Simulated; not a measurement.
# Quasi-harmonic thermodynamics of Mg3Sb2 (P-3m1)

Wanted: α(T), C_P(T) and B(T) of Mg3Sb2 in the quasi-harmonic approximation.

Main program and level: unnamed code; DFT LDA, scalar-relativistic, plane waves, PAW; PAW set soft_1.

The database entry behind the starting cell differs from later determinations by our own check (about 0.5 % long), so it need not match the best structure at ambient conditions.

## (1) Starting point

The structure is trigonal, space group P-3m1 (No. 164). Conventional cell: a = 4.582 Å, b = 4.582 Å, c = 7.244 Å, α = 90.00°, β = 90.00°, γ = 120.00°. Nearest to Mg lie 4 Sb at 2.82 to 2.86 Å. Nearest to Mg lie 6 Sb at 3.15 Å. Nearest to Sb lie 7 Mg at 2.82 to 3.15 Å. Farther neighbours are not listed.

## (2) A first coarse run

A cheap single point shows whether the cell is a metal or an insulator and how far it is from rest; that sets the k-mesh and the occupations of what follows.

File input.yaml:

```yaml
crystal:
  lattice:
    - [4.582, 0.0, 0.0]
    - [-2.291, 3.9681284001, 0.0]
    - [0.0, 0.0, 7.244]
  atoms:
    - { symbol: Mg, position: [0.3333333333, 0.6666666667, 0.63] }
    - { symbol: Mg, position: [0.6666666667, 0.3333333333, 0.37] }
    - { symbol: Mg, position: [0.0, 0.0, 0.0] }
    - { symbol: Sb, position: [0.3333333333, 0.6666666667, 0.235] }
    - { symbol: Sb, position: [0.6666666667, 0.3333333333, 0.765] }
kpoints:
  mp_grid: { grid: [6, 6, 4] }
hamiltonian:
  xc: lda
  pseudopotentials: { kind: paw, paw: { folder: soft_1 }, xc_functional: pbe }
scf:
  occupations: { method: gaussian, width: 0.1 }
  lower_state_search: "off"
output:
  forces: true
  stress: true
  eigenvalues: true
```

Started as:

```bash
> dft run input.yaml --threads 8 --pin off --max-ram 16384MiB --backend cpu --events-out ev --progress --plain --runs-dir out
```

Numbers of over 12 decimals in the logs are rounded to 6 here.

Output:

```text
Engine: dft, aarch64-unknown-linux-gnu
Pseudopotentials: kind: paw
Pseudopotential: Mg, paw, valence charge 10, recommended cutoff 420 eV (normal), soft_1/Mg.paw
Pseudopotential: Sb, paw, valence charge 15, recommended cutoff 420 eV (normal), soft_1/Sb.paw
Functional definition: SPW92
  exchange = slater_x
  correlation = pw_c
Crystal: 5 atoms, lattice volume = 131.710 Å³
Basis set: ecut = 420 eV, 2599 PW (Γ)
Bands: 36, of which v1, the nominal top of the filled ones, is band 30 counted from 1 (29 counted from 0)
Symmetry: 12 space group operations
Space group: P-3m1 (ITA 164), of the structure as read, at distance tolerance 5.1e-5 Å
k-points: 24 of 144
Non-local potential: Mg, projectors of the file, l = 0: 3, l = 1: 2, l = 2: 1
Non-local potential: Sb, projectors of the file, l = 0: 2, l = 1: 2, l = 2: 2, l = 3: 1
PAW form: soft (Blöchl's): semilocal exchange-correlation on the pseudo side does not see the compensation charge
PAW frozen core: Mg, regenerated for the run's functional, and the local potential with it (the file was generated under x = pbe(κ = 0.804, μ = 0.219515), c = pbe(β = 0.066725))
PAW frozen core: Sb, regenerated for the run's functional, and the local potential with it (the file was generated under x = pbe(κ = 0.804, μ = 0.219515), c = pbe(β = 0.066725))
PAW one-centre angular grid: Mg, 110 points (default); XC on 64 Gauss nodes
PAW one-centre angular grid: Sb, 590 points (default); XC on 64 Gauss nodes
Initial density: superposition of atomic densities (chi_scale 0.1, normalization cell, long waves kept (reshape's long-wave potential 0.05 eV rms))
Initial wavefunctions: pseudopotential atomic-orbital guess
Functional: x = slater, c = lda
SCF iter   1: F=—  HF=-18378.777468 eV  |F-HF|=—  |Δ(HF+E_count)|=         —  Δρ=2.73e-2  dr2=1.31e0  ethr=3.10e-3  ⟨swp⟩=7.9  Hψ=4117  notcnv=0
preconditioner: auto → Resta (q_TF=auto, 2.393 Å⁻¹)  ε∞=4.2  [insulator: Δε(μ)=0.321 eV  Ē_g=7.200 eV  σ=0.100 eV  W_gap=0.98  n_scr=34 (ndim 8)  ℏωp=12.9 eV  f_vac=0.003  D(μ)=0.02/eV (n_scr^D=0)  ε∞_Penn≈4.2]
SCF iter   2: F=—  HF=-18378.528021 eV  |F-HF|=—  |Δ(HF+E_count)|=   2.49e-1  Δρ=1.39e-2  dr2=2.51e-1  ethr=2.18e-3  ⟨swp⟩=4.0  Hψ=1635  notcnv=0  defer=34
SCF iter   3: F=—  HF=-18378.519397 eV  |F-HF|=—  |Δ(HF+E_count)|=   8.62e-3  Δρ=4.15e-3  dr2=2.63e-2  ethr=4.19e-4  ⟨swp⟩=2.3  Hψ=1120  notcnv=0  defer=34
SCF iter   4: F=—  HF=-18378.518847 eV  |F-HF|=—  |Δ(HF+E_count)|=   5.50e-4  Δρ=5.76e-4  dr2=6.26e-4  ethr=4.39e-5  ⟨swp⟩=2.0  Hψ=982  notcnv=0  defer=34
SCF iter   5: F=—  HF=-18378.519005 eV  |F-HF|=—  |Δ(HF+E_count)|=   1.58e-4  Δρ=1.39e-4  dr2=4.65e-5  ethr=1.04e-6  ⟨swp⟩=2.0  Hψ=1201  notcnv=0  defer=10
automatic band count: iteration 5 solves 35 bands in place of 36: the levels show a gap, and the empty bands left out lie too high to hold charge; the band table lists the bands solved (type scf.n_extra_bands for more)
SCF iter   6: F=—  HF=-18378.519010 eV  |F-HF|=—  |Δ(HF+E_count)|=   5.15e-6  Δρ=4.36e-5  dr2=3.93e-6  ethr=7.75e-8  ⟨swp⟩=2.0  Hψ=1491  notcnv=0  defer=10
SCF iter   7: F=—  HF=-18378.519011 eV  |F-HF|=—  |Δ(HF+E_count)|=   3.19e-7  Δρ=1.10e-5  dr2=1.96e-7  ethr=6.54e-9  ⟨swp⟩=2.0  Hψ=1550  notcnv=0  defer=10
SCF iter   8: F=-18378.519011 eV  HF=-18378.519011 eV  |F-HF|=5.19e-9  |Δ(HF+E_count)|=   4.41e-8  Δρ=2.34e-6  dr2=7.84e-9  ethr=1.67e-10  ⟨swp⟩=8.8  Hψ=3635  notcnv=0
SCF 1 converged in 8 iterations: F = -18378.519011 eV  dr2 = 7.84e-9
  greatest PAW one-centre occupation: 1.000 electrons in one spin orbital (limit 2), on the Mg atom at site 1 (counted from 0), in its partial waves of l = 0
SCF converged after 8 iterations
Free energy (F): -18378.519011 eV
Harris-Foulkes:  -18378.519011 eV  (|F-HF|=5.19e-9)
Internal energy: -18378.518813 eV  (E = F + TS)
E sigma→0 (E₀):  -18378.518912 eV
Entropy (-TS):   -0.000198 eV (-0.040 meV/atom)
Fermi energy:    7.125473 eV
--- Per-component energies (eV) ---
  E_band       = -1438.019712
  E_kinetic    = 542.088919
  E_local      = -8606.942216  (includes V_loc(G=0)·N_el)
  E_nonlocal   = 1378.779084
  E_hartree    = 3199.315291
  E_xc         = -275.146491
  E_vxc        = -284.133783  (∫ρ·V_xc dr)
  E_paw        = -9637.752065  (= ΣΔE_a)
  E_vpaw       = -866.435619  (= ΣTr[D̂ρ^β])
  E_aug_tail   = -0.000170  (compensation charges beyond the density's cutoff)
  E_ewald      = -4980.430225
  E_core_change = 1.569060  (= ΣΔE_core)
  E_smearing   = -0.000198  (= −TS)
  E_closure    = -0.000000  (closes the sum)
  Σ components = -18378.519011   (vs F -18378.519011, Δ=0.00e0)
--- Forces (eV/Å), atoms counted from 1 ---
  atom   1  Mg    -0.00000000    -0.00000000     0.14963212
  atom   2  Mg    -0.00000000     0.00000000    -0.14963212
  atom   3  Mg     0.00000000    -0.00000000     0.00000000
  atom   4  Sb    -0.00000000     0.00000000    -0.34447696
  atom   5  Sb     0.00000000    -0.00000000     0.34447696
  max |Σ_I F_I| component: 3.70e-17 eV/Å
--- Stress (GPa, compression-positive) ---
       -2.207700      -0.000000      -0.000000
        0.000000      -2.207700       0.000000
       -0.000000       0.000000      -1.475024
  P = ⅓ Tr σ = -1.9635 GPa (-19.635 kbar)
--- Band table (eV; the first three rows and the last of 24) ---
  k-point 0: bands = [... 26 lower, 5.9910, 6.6959, 6.6959, 7.0051, 8.0191, 8.2749, 10.1681, 10.1681, ... 1 higher]
  k-point 1: bands = [... 26 lower, 6.0809, 6.0809, 6.5964, 6.5964, 8.4297, 8.8658, 9.9621, 9.9621, ... 1 higher]
  k-point 2: bands = [... 26 lower, 6.2486, 6.2486, 6.4172, 6.4172, 8.8270, 8.8658, 9.8578, 9.8578, ... 1 higher]
  k-point 23: bands = [... 26 lower, 3.2112, 3.7330, 6.0738, 6.0738, 8.9335, 8.9335, 9.4337, 9.6667, ... 1 higher]
```

Elapsed: 1.1 s, on 8 threads of Arm Neoverse V1, shared host; peak memory 0.51 GiB; 6.7 s of CPU time.

The column dr2 measures how far the density is from self-consistency, as an energy; F and HF (Harris–Foulkes) agree once it is small.

This step gave:

| Property | Result |
| --- | --- |
| pressure | -1.963 GPa |
| volume per atom | 26.34 Å³/atom |
| gap on the k-mesh | 0.2634 eV |

Force by atom:

```csv
atom,x (eV/Å),y (eV/Å),z (eV/Å),size
Mg1,0.000,0.000,0.150,0.150
Mg2,0.000,0.000,-0.150,0.150
Mg3,0.000,0.000,0.000,0.000
Sb4,0.000,0.000,-0.344,0.344
Sb5,0.000,0.000,0.344,0.344
```

The start is under -2.0 GPa at this level and looks like an insulator or semiconductor on this mesh.

## (3) Finding the static equilibrium

Phonons are second derivatives about a minimum, so cell and atoms are relaxed first, inside the symmetry of the start.

input.yaml, the sections that differ from step 2:

```yaml
kpoints:
  mp_grid: { grid: [9, 9, 6] }
scf:
  occupations: { method: gaussian, width: 0.01 }
  lower_state_search: "off"
output:
  forces: true
  stress: true
  eigenvalues: true
  write_density: true
  write_potential: true
  elf: true
  volumetric_format: npy
relax:
  adjacent_minimum: "off"
  f_tol: 0.005
  max_steps: 80
  cell: { stress_tol: 0.05 }
# crystal, hamiltonian: as in step 2
```

Output:

```text
[...]
Crystal: 5 atoms, lattice volume = 131.710 Å³
Basis set: ecut = 420 eV, 2599 PW (Γ)
Bands: 36, of which v1, the nominal top of the filled ones, is band 30 counted from 1 (29 counted from 0)
Symmetry: 12 space group operations
[...]
k-points: 62 of 486
[...]
SCF iter   1: F=—  HF=-18378.790158 eV  |F-HF|=—  |Δ(HF+E_count)|=         —  Δρ=2.72e-2  dr2=1.30e0  ethr=3.10e-3  ⟨swp⟩=8.2  Hψ=10746  notcnv=0
[...]
SCF iter   8: F=-18378.532102 eV  HF=-18378.532102 eV  |F-HF|=2.45e-9  |Δ(HF+E_count)|=   4.11e-8  Δρ=1.88e-6  dr2=5.21e-9  ethr=1.67e-10  ⟨swp⟩=15.2  Hψ=16805  notcnv=0
SCF 1 converged in 8 iterations: F = -18378.532102 eV  dr2 = 5.21e-9
[...]
relax step   1: F+E_penalty+E_count = -18378.53210217 eV  Δ(F+E_penalty+E_count) = +0.000e0 eV  max|allowed force component| = 3.464e-1 eV/Å  Δτ_max = 0.0000 Å  P = -1.961 GPa  Ω = 131.710 Å³  (8 SCF iters, dr2 threshold 1.00e-7 eV, accepted)
Crystal: 5 atoms, lattice volume = 123.519 Å³
Basis set: ecut = 420 eV, 2429 PW (Γ)
[...]
iter 1 solved again at ethr=3.18e-5 eV; its pass at ethr=3.10e-3 eV (dr2=1.91e-2 eV) is discarded
[...]
SCF iter   6: F=-18378.594645 eV  HF=-18378.594645 eV  |F-HF|=5.56e-8  |Δ(HF+E_count)|=   1.57e-7  Δρ=6.80e-6  dr2=5.68e-8  ethr=8.33e-10  ⟨swp⟩=11.1  Hψ=18121  notcnv=0
SCF 2 converged in 6 iterations: F = -18378.594645 eV  dr2 = 5.68e-8
[...]
relax step   2: F+E_penalty+E_count = -18378.59464490 eV  Δ(F+E_penalty+E_count) = -6.254e-2 eV  max|allowed force component| = 2.657e-1 eV/Å  Δτ_max = 0.1202 Å  P = +0.262 GPa  Ω = 123.519 Å³  energy of the carried Pulay correction = +5.966e-4 eV  (6 SCF iters, dr2 threshold 5.00e-7 eV, accepted)
Crystal: 5 atoms, lattice volume = 124.937 Å³
[...]
SCF iter   6: F=-18378.607171 eV  HF=-18378.607171 eV  |F-HF|=2.17e-8  |Δ(HF+E_count)|=   3.75e-7  Δρ=5.16e-6  dr2=5.29e-8  ethr=8.33e-10  ⟨swp⟩=11.2  Hψ=17077  notcnv=0
SCF 3 converged in 6 iterations: F = -18378.607171 eV  dr2 = 5.29e-8
relax step   3: F+E_penalty+E_count = -18378.60717120 eV  Δ(F+E_penalty+E_count) = -1.253e-2 eV  max|allowed force component| = 1.554e-2 eV/Å  Δτ_max = 0.0460 Å  P = -0.078 GPa  Ω = 124.937 Å³  energy of the carried Pulay correction = +4.906e-4 eV  (6 SCF iters, dr2 threshold 5.00e-7 eV, accepted)
[...]
relax step   4: F+E_penalty+E_count = -18378.60732601 eV  Δ(F+E_penalty+E_count) = -1.548e-4 eV  max|allowed force component| = 3.685e-3 eV/Å  Δτ_max = 0.0034 Å  P = -0.016 GPa  Ω = 124.756 Å³  energy of the carried Pulay correction = +5.041e-4 eV  (4 SCF iters, dr2 threshold 3.25e-8 eV, accepted)
[...]
SCF iter   5: F=-18378.606842 eV  HF=-18378.606842 eV  |F-HF|=0.00e0  |Δ(HF+E_count)|=  4.00e-11  Δρ=1.28e-7  dr2=3.20e-11  ethr=1.00e-12  ⟨swp⟩=6.0  Hψ=11036  notcnv=0
SCF 5 converged in 5 iterations: F = -18378.606842 eV  dr2 = 3.20e-11
relax step   5: F+E_penalty+E_count = -18378.60684222 eV  Δ(F+E_penalty+E_count) = +4.838e-4 eV  max|allowed force component| = 3.694e-3 eV/Å  Δτ_max = 0.0000 Å  P = -0.017 GPa  Ω = 124.756 Å³  stress off target by 1.81e-2 GPa  SCF on the basis re-selected at this cell (its energy is not comparable with the rows above)  (5 SCF iters)
basis re-selected at this cell: Δ(F+E_penalty+E_count) = +4.838e-4 eV, ΔP = -0.001 GPa vs the last step (what re-selecting the basis moved, of the pressure what is left beyond the Pulay correction that the steps carried, after the strain that the cell walked since its last selection, with what the two solves' SCF thresholds leave and, on support functions, any second-order correction that the steps lacked; it is no measure of the basis error at this ecutwfc). The dense FFT grid was sized anew with the basis: this SCF ran on 32×32×48 points, the steps before it on 32×32×50, so part of this shift can come from that change (see relax.cell in the input reference). [rest of the remark cut]
SCF converged after 5 iterations
Free energy (F): -18378.606842 eV
[...]
Internal energy: -18378.606842 eV  (E = F + TS)
E sigma→0 (E₀):  -18378.606842 eV
Fermi energy:    7.786605 eV
[...]
--- Forces (eV/Å), atoms counted from 1 ---
  atom   1  Mg     0.00000000     0.00000000     0.00369445
  atom   2  Mg     0.00000000    -0.00000000    -0.00369445
  atom   3  Mg     0.00000000     0.00000000     0.00000000
  atom   4  Sb    -0.00000000    -0.00000000     0.00192989
  atom   5  Sb     0.00000000     0.00000000    -0.00192989
  max |Σ_I F_I| component: 1.85e-17 eV/Å
--- Stress (GPa, compression-positive) ---
       -0.018101       0.000000       0.000000
       -0.000000      -0.018101       0.000000
        0.000000       0.000000      -0.013472
  P = ⅓ Tr σ = -0.0166 GPa (-0.166 kbar)
--- Band table (eV; the first three rows and the last of 62) ---
  k-point 0: bands = [... 26 lower, 6.5722, 7.3071, 7.3071, 7.7292, 8.9256, 8.9670, 10.8111, 10.8111, ... 2 higher]
  k-point 1: bands = [... 26 lower, 6.6177, 6.9335, 7.2565, 7.2565, 9.0408, 9.4806, 10.6707, 10.6707, ... 2 higher]
  k-point 2: bands = [... 26 lower, 6.7455, 6.7455, 7.1171, 7.1171, 9.2607, 9.8043, 10.5044, 10.5044, ... 2 higher]
  k-point 61: bands = [... 26 lower, 3.5365, 4.2451, 6.6946, 6.6946, 9.5035, 9.5035, 10.2250, 10.3556, ... 2 higher]
--- Relaxed structure (4 steps of the walk, 4 accepted, 1 SCFs on fresh bases) ---
  F+E_penalty+E_count = -18378.60684222 eV   max|allowed force component| = 3.694e-3 eV/Å   (the final SCF, on the basis selected at the relaxed cell)
  cell:  # Å, volume = 124.7563 Å³
    - [4.499230, 0, -2.0964296634556348e-17]
    - [-2.249615, 3.896448, 1.0482148317278174e-17]
    - [-3.31439032783713e-17, 0, 7.116318]
  atoms:
    - { symbol: Mg, position: [0.333333, 0.666667, 0.632146] }
    - { symbol: Mg, position: [0.666667, 0.333333, 0.367854] }
    - { symbol: Mg, position: [0, 0, -1.9157630877711843e-19] }
    - { symbol: Sb, position: [0.333333, 0.666667, 0.224540] }
    - { symbol: Sb, position: [0.666667, 0.333333, 0.775460] }
```

Elapsed: 12 s, on 8 threads; peak memory 0.65 GiB; 90 s of CPU time.

Step by step:

```csv
step,energy less that of the first step (eV),largest force component (eV/Å),pressure (GPa),volume (Å³)
1,0.0000,0.3464,-1.96,131.71
2,-0.0625,0.2657,0.26,123.52
3,-0.0751,0.0155,-0.08,124.94
4,-0.0752,0.0037,-0.02,124.76
5*,-0.0747,0.0037,-0.02,124.76
```

Relaxation steps marked * repeat the geometry before them on a plane-wave basis chosen anew for their cell, so energy and pressure can jump there.

The run keeps the 12 symmetry operations that it works with, so distortions that break them were not tested.

```csv
"conventional cell, symmetrised",before,after,change
a (Å),4.582,4.499,-1.8 %
b (Å),4.582,4.499,-1.8 %
c (Å),7.244,7.116,-1.8 %
volume (Å³/atom),26.34,24.95,-5.3 %
```

The atoms that moved most (Å, as changes of fractional coordinates times the final cell):

```csv
atom,dx,dy,dz,length
Sb4,0.000,0.000,-0.074,0.074
Sb5,0.000,0.000,0.074,0.074
Mg2,0.000,0.000,-0.015,0.015
Mg1,0.000,0.000,0.015,0.015
```

Final coordinates:

```xyz
5
Lattice="4.4992 0.0000 0.0000 -2.2496 3.8964 0.0000 0.0000 0.0000 7.1163" Properties=species:S:1:pos:R:3 pbc="T T T"
Mg    0.0000    2.5976    4.4986
Mg    2.2496    1.2988    2.6178
Mg    0.0000    0.0000    0.0000
Sb    0.0000    2.5976    1.5979
Sb    2.2496    1.2988    5.5184
```

Numbers from this step:

```yaml
pressure: -0.01656 GPa
gap_on_the_k_mesh: 0.1164 eV
volume_per_atom: 24.95 Å³/atom
```

Valence density in the ac plane at fractional y = 0.333, with atoms of Mg and Sb within 0.2 Å of it. It is the smooth field of the valence electrons, not physical close to the nuclei.

Ten steps, logarithmic in the rise over the least value, from '_' (0 e/Å³) to '@' (24 e/Å³), each cell a mean:
```
________________......______
____________....::::::....__
____________..::==++==--....
__________..::==**####++::..
__________..::++##%%%%++--..
__________..::==##%%##++::..
__________....--++++++--::..
____________....::--::::....
______________..........____
________________......______
____________________________
________________::--::______
______________::**%%##--____
______________--%%@@@@==..__
______________::##%%##--____
__........____..--====..____
..........__________________
..........__________________
__......____________________
____________________________
____________________________
____________________________
```
Columns run along a (4.5 Å), rows up along c (7.1 Å). Atoms in or near the plane, at fractional coordinates: Mg at (0.67, 0.37), Sb at (0.67, 0.78).

Electrostatic potential energy in the ac plane at fractional y = 0.333, with atoms of Mg and Sb within 0.2 Å of it. With pseudopotentials it is smooth inside the atoms' cores, unlike the true potential.

Ten even steps from '_' (-42 eV) to '@' (11 eV), each cell a mean:
```
@@@@@@@@@@@@@@@@@@@@@@@@@@@@
@@@@@@@@@@@@@@%%##**##%%@@@@
@@@@@@@@@@@@%%**--::--++%%@@
@@@@@@@@@@@@##--::....::**%%
@@@@@@@@@@@@**::......::++%%
@@@@@@@@@@@@**--......::++%%
@@@@@@@@@@@@%%++::::::==##@@
@@@@@@@@@@@@@@%%**++++##%%@@
@@@@@@@@@@@@@@@@%%%%%%@@@@@@
@@@@@@@@@@@@@@@@@@@@@@@@@@@@
@@@@@@@@@@@@@@@@%%%%%%@@@@@@
@@@@@@@@@@@@@@##++--==##%%@@
@@@@@@@@@@@@%%++______==%%@@
@@@@@@@@@@@@%%==______::##@@
@@@@@@@@@@@@%%++______--##@@
@@@@@@@@@@@@%%##==::--**%%@@
@@@@@@@@@@@@@@%%%%##%%%%@@@@
@@@@@@@@@@@@@@@@@@@@@@@@@@@@
@@@@@@@@@@@@@@@@@@@@@@@@@@@@
@@@@@@@@@@@@@@@@@@@@@@@@@@@@
@@@@@@@@@@@@@@@@@@@@@@@@@@@@
@@@@@@@@@@@@@@@@@@@@@@@@@@@@
```
Columns run along a (4.5 Å; values clipped at the 3rd and 97th percentile), rows up along c (7.1 Å). Atoms in or near the plane, at fractional coordinates: Mg at (0.67, 0.37), Sb at (0.67, 0.78).

ELF in the ac plane at fractional y = 0.333, with atoms of Mg and Sb within 0.2 Å of it. It is the smooth field of the valence electrons, not physical close to the nuclei.

Ten even steps from '0' (0.05) to '9' (0.71), each cell a mean:
```
21112467777764
42124787666787
73236886433579
84247964100368
85247863000258
85247863000258
74237975322468
63125887555689
52014789888997
31113578888875
22122344222344
33333310121012
55555401434202
77777512312303
88788721433215
88888840232027
98888862000158
99999863100257
89999742000136
78997520000014
45665311011012
22332223444322
```
Columns run along a (4.5 Å), rows up along c (7.1 Å). Atoms in or near the plane, at fractional coordinates: Mg at (0.67, 0.37), Sb at (0.67, 0.78).

The relaxation ends with a largest force component of 0.0037 eV/Å and a pressure of -0.02 GPa.

## (4) Tight relaxation

The thresholds are tightened for a last relaxation ahead of the phonons, and where mesh or smearing change with them the cell follows.

input.yaml, the sections that differ from step 3:

```yaml
crystal:
  lattice:
    - [4.4992304224, 0.0, 0.0]
    - [-2.2496152112, 3.8964478433, 0.0]
    - [0.0, 0.0, 7.1163183335]
  atoms:
    - { symbol: Mg, position: [0.3333333333, 0.6666666667, 0.6321459285] }
    - { symbol: Mg, position: [0.6666666667, 0.3333333333, 0.3678540715] }
    - { symbol: Mg, position: [0.0, 0.0, 0.0] }
    - { symbol: Sb, position: [0.3333333333, 0.6666666667, 0.2245403185] }
    - { symbol: Sb, position: [0.6666666667, 0.3333333333, 0.7754596815] }
kpoints:
  mp_grid: { grid: [10, 10, 6] }
output:
  forces: true
  stress: true
  eigenvalues: true
relax:
  adjacent_minimum: "off"
  f_tol: 0.001
  max_steps: 60
  cell: { stress_tol: 0.01 }
# hamiltonian, scf: as in step 3
```

Output:

```text
[...]
Crystal: 5 atoms, lattice volume = 124.756 Å³
Basis set: ecut = 420 eV, 2429 PW (Γ)
Bands: 36, of which v1, the nominal top of the filled ones, is band 30 counted from 1 (29 counted from 0)
Symmetry: 12 space group operations
[...]
k-points: 72 of 600
[...]
cell:  # Å, volume = 124.7125 Å³
    - [4.498618, 0.0, 0.0]
    - [-2.249309, 3.895917, 0]
    - [0.0, 0, 7.115757]
  atoms:
    - { symbol: Mg, position: [0.333333, 0.666667, 0.632270] }
    - { symbol: Mg, position: [0.666667, 0.333333, 0.367730] }
    - { symbol: Mg, position: [0, 0.0, 0.0] }
    - { symbol: Sb, position: [0.333333, 0.666667, 0.224603] }
    - { symbol: Sb, position: [0.666667, 0.333333, 0.775397] }
[key lines of the parts left out:]
SCF converged after 8 iterations
Free energy (F): -18378.607443 eV
Fermi energy:    7.790463 eV
P = ⅓ Tr σ = 0.0047 GPa (0.047 kbar)
```

Wall time 7.8 s (8 threads); peak memory 0.64 GiB.

Little changed from the start: no atom moved by 0.005 Å and no cell edge by 0.1 %.

This step gave:

```yaml
pressure: 0.004706 GPa
gap_on_the_k_mesh: 0.1153 eV
volume_per_atom: 24.94 Å³/atom
```

The residual pressure is 0.0047 GPa, small enough for phonons.

(Part 1 of 2 ends here.)

[Logs are printed without paths, hosts, clocks, repeated set-up lines and the standing remarks that a program may print on its own settings, such as how far it seeks lower states.]

[Hosts, paths, dates, database ids (printed as entryN), source tags and the programs' standing remarks are cut or masked in the printed files.]

[A step with changed settings may run another functional than the one named; its input shows which.]
